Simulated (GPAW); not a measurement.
# InP: convergence and level of theory in optics, part 2 of 2

Settings are changed, step by step, from a base run on InP. The cell comes from an older database entry, whose edges can differ from later determinations, mostly by under a per cent.

GPAW 26.7.0; DFT, revPBE, plane-wave PAW (GPAW data sets), scalar-relativistic, RPA, optical limit.

So far, electronic dielectric constant ε∞, mean over x, y and z (by symmetry where fewer were run): step 4 (dielectric function, RPA) 10.0.

The database entry behind the starting cell differs from later determinations by our own check (0.1 to 0.3 % short, probably kX units), so it need not match the best structure at ambient conditions.

## (7) Long-range kernel, α = 0.8 with scissors of 1.5 eV (continued)

Level of this step: DFT, revPBE, plane-wave PAW (GPAW data sets), scalar-relativistic, linear-response TDDFT with the long-range kernel, α = 0.8, optical limit (GPAW).

The Im ε has structure finer than the step of the table below, so its rows give means over 1 eV, whole bins alone (the curve runs from 0 to 29.5 eV). Peaks (eV: height): base run 2.9: 11.2, 4.4: 17.7, 5.7: 9.39; long-range kernel, α = 0.8 with scissors of 1.5 eV 2.8: 12.7, 3.6: 28.2, 3.9: 33.0, 5.4: 18.3.

The runs together. The Im ε by photon energy; means over each step:

| photon energy (eV) | base run | long-range kernel, α = 0.8 with scissors of 1.5 eV |
| --- | --- | --- |
| 1 | 1.20 | 0.191 |
| 2 | 3.64 | 2.21 |
| 3 | 8.96 | 11.4 |
| 4 | 11.9 | 22.6 |
| 5 | 10.9 | 14.0 |
| 6 | 7.22 | 8.75 |
| 7 | 4.12 | 4.71 |
| 8 | 2.61 | 3.13 |
| 9 | 1.80 | 1.95 |
| 10 | 1.36 | 1.59 |
| 11 | 0.911 | 1.14 |
| 12 | 0.606 | 0.889 |
| 13 | 0.532 | 0.600 |
| 14 | 0.402 | 0.470 |
| 15 | 0.313 | 0.436 |
| 16 | 0.340 | 0.321 |
| 17 | 0.379 | 0.278 |
| 18 | 0.330 | 0.357 |
| 19 | 0.316 | 0.327 |
| 20 | 0.298 | 0.299 |
| 21 | 0.243 | 0.307 |
| 22 | 0.203 | 0.246 |
| 23 | 0.182 | 0.220 |
| 24 | 0.171 | 0.179 |
| 25 | 0.182 | 0.172 |
| 26 | 0.181 | 0.170 |
| 27 | 0.164 | 0.176 |
| 28 | 0.136 | 0.172 |

ε∞ goes from 10.0 to 11.8 and the centre of weight of the strongest loss peak goes from 14.5 to 16.4 eV, at about the same cost with the bands' step included (this step alone took 12 s, against 11 s). Kernel and scissors change together here, so their effects are mixed.

## (8) Tetrahedron sum

Tetrahedron integration interpolates energies linearly between mesh points.

This step: DFT, revPBE, plane-wave PAW (GPAW data sets), scalar-relativistic, RPA, optical limit (GPAW 26.7.0).

The input, df.py:

```python
from gpaw.response.df import DielectricFunction

df = DielectricFunction('full.gpw', frequencies={'type': 'nonlinear', 'domega0': 0.03, 'omega2': 8},
                        ecut=50,
                        eta=0.1,
                        nbands=35,
                        integrationmode='tetrahedron integration',
                        txt='df.txt')
for direction in ['x']:
    df.get_dielectric_function(xc='RPA', direction=direction, filename=f'df_{direction}.csv')
```

On the command line:

```console
$ OMP_NUM_THREADS=1 python df.py
```

The program printed:

```text
Using integrator: TetrahedronIntegrator
NonLinearFrequencyDescriptor(from 0.000 to 49.462 eV, 464 points)
Nonperiodic BCs:  [False False False]
Using integrator: TetrahedronIntegrator
NonLinearFrequencyDescriptor(from 0.000 to 49.462 eV, 464 points)
Nonperiodic BCs:  [False False False]

Calculating chi0 body with:
    Ground state adapter containing:
    Number of spins: 1
    Number of kpoints: 4096
    Number of irreducible kpoints: 145
    Number of completely occupied states: 9
    Number of partially occupied states: 9

    Linear response parametrization:
[...]
Calculating chi0 optical extensions with:
    Ground state adapter containing:
    Number of spins: 1
    Number of kpoints: 4096
    Number of irreducible kpoints: 145
    Number of completely occupied states: 9
    Number of partially occupied states: 9

    Linear response parametrization:
    Number of frequency points: 464
    Planewave cutoff: 50.0
    Number of bands: 35
    Number of planewaves: 51
    Broadening (eta): 0.1
Integrating chi0 head and wings.

Symmetries of q_c:
    Direct symmetries (Uq -> q): 24
    Indirect symmetries (TUq -> q): 24
In total 48 allowed symmetries.

145 groups of equivalent kpoints. 96.4599609375% reduction.
```

The job ended after 18 s (1 thread of Intel Xeon Platinum 8488C (Sapphire Rapids), shared host; peak memory 0.29 GiB).

Read-outs, printed or worked out from the files:

* electronic dielectric constant ε∞, mean over x, y and z (by symmetry where fewer were run): 9.864
* centre of weight of the strongest loss peak in the window: 14.63 eV

The tetrahedron sum gives smoother curves; where it departs from the point sum, at least one of the two isn't converged on this mesh.

The Im ε has structure finer than the step of the table below, so its rows give means over 1 eV, whole bins alone (the curve runs from 0 to 29.5 eV). Peaks (eV: height): base run 2.9: 11.2, 4.4: 17.7, 5.7: 9.39; tetrahedron sum 4.5: 18.4.

The runs together. Table of Im ε by photon energy; means over each step:

| photon energy (eV) | base run | tetrahedron sum |
| --- | --- | --- |
| 1 | 1.20 | 1.02 |
| 2 | 3.64 | 3.45 |
| 3 | 8.96 | 9.07 |
| 4 | 11.9 | 12.0 |
| 5 | 10.9 | 11.3 |
| 6 | 7.22 | 7.28 |
| 7 | 4.12 | 4.20 |
| 8 | 2.61 | 2.62 |
| 9 | 1.80 | 1.83 |
| 10 | 1.36 | 1.37 |
| 11 | 0.911 | 0.915 |
| 12 | 0.606 | 0.609 |
| 13 | 0.532 | 0.544 |
| 14 | 0.402 | 0.405 |
| 15 | 0.313 | 0.316 |
| 16 | 0.340 | 0.347 |
| 17 | 0.379 | 0.371 |
| 18 | 0.330 | 0.339 |
| 19 | 0.316 | 0.312 |
| 20 | 0.298 | 0.303 |
| 21 | 0.243 | 0.249 |
| 22 | 0.203 | 0.200 |
| 23 | 0.182 | 0.184 |
| 24 | 0.171 | 0.171 |
| 25 | 0.182 | 0.183 |
| 26 | 0.181 | 0.178 |
| 27 | 0.164 | 0.166 |
| 28 | 0.136 | 0.137 |

ε∞ goes from 10.0 to 9.86 and the centre of weight of the strongest loss peak goes from 14.5 to 14.6 eV, at about the same cost with the bands' step included (this step alone took 18 s, against 11 s).

## (9) The ladder

Missteps, static runs and runs along another axis are left out of this table.

Times include the step that made the bands; memory is that of the last step alone.

Times are for 1 thread of Intel Xeon Platinum 8488C (Sapphire Rapids), shared host. The series side by side:

```
no.                                                 run  electronic dielectric constant ε∞, mean over x, y and z (by symmetry where fewer were run)  centre of weight of the strongest loss peak in the window (eV)  time  memory (GiB)
  1                            dielectric function, RPA                                                                                       10.00                                                           14.52  90 s          0.28
  2            bootstrap kernel with scissors of 1.5 eV                                                                                       8.170                                                           16.62  89 s          0.28
  3  long-range kernel, α = 0.8 with scissors of 1.5 eV                                                                                       11.79                                                           16.37  91 s          0.28
  4                                     tetrahedron sum                                                                                       9.864                                                           14.63  97 s          0.29
```

## (10) Summary of results

| Item | Value |
| --- | --- |
| electronic dielectric constant ε∞, mean over x, y and z (by symmetry where fewer were run) (RPA) | 10.0 |
| centre of weight of the strongest loss peak in the window, first axis | 14.5 eV |

In words: ε∞, missteps apart, moves most in “bootstrap kernel with scissors of 1.5 eV” (-18 %), “long-range kernel, α = 0.8 with scissors of 1.5 eV” (+18 %) and “tetrahedron sum” (-1 %). On the mesh the gap is 0.80 eV and the least direct gap 0.80 eV. Across the runs of step 9 the electronic dielectric constant ε∞, mean over x, y and z (by symmetry where fewer were run) runs from 8.17 (bootstrap kernel with scissors of 1.5 eV) to 11.8 (long-range kernel, α = 0.8 with scissors of 1.5 eV). In the base spectrum excitons and phonon-assisted transitions are missing; revPBE gaps are as a rule too small, which pulls the onset down and ε∞ up. Long-range and bootstrap kernels model the attraction of electron and hole only roughly. Spin-orbit coupling is left out although heavy atoms are present. The curves end at 29 eV, about where the summed bands run out. In the base run the sum runs over mesh points 0.12 Å⁻¹ apart with no interpolation, so peaks are partly noise of the mesh; over so small a direct gap single mesh points weigh heavily, so ε∞, n and their changes from run to run can be far off. Besides steps told in other documents, this task had 2 runs with a known fault of program or setting; those not told in a step above aren't shown.

[Machine, clock and banner lines and Python warnings are left out of the logs.]

[Logs are printed without paths, hosts, clocks, repeated set-up lines and the standing remarks that a program may print on its own settings, such as how far it seeks lower states.]

[Hosts, paths, dates, database ids (printed as entryN), source tags and the programs' standing remarks are cut or masked in the printed files.]
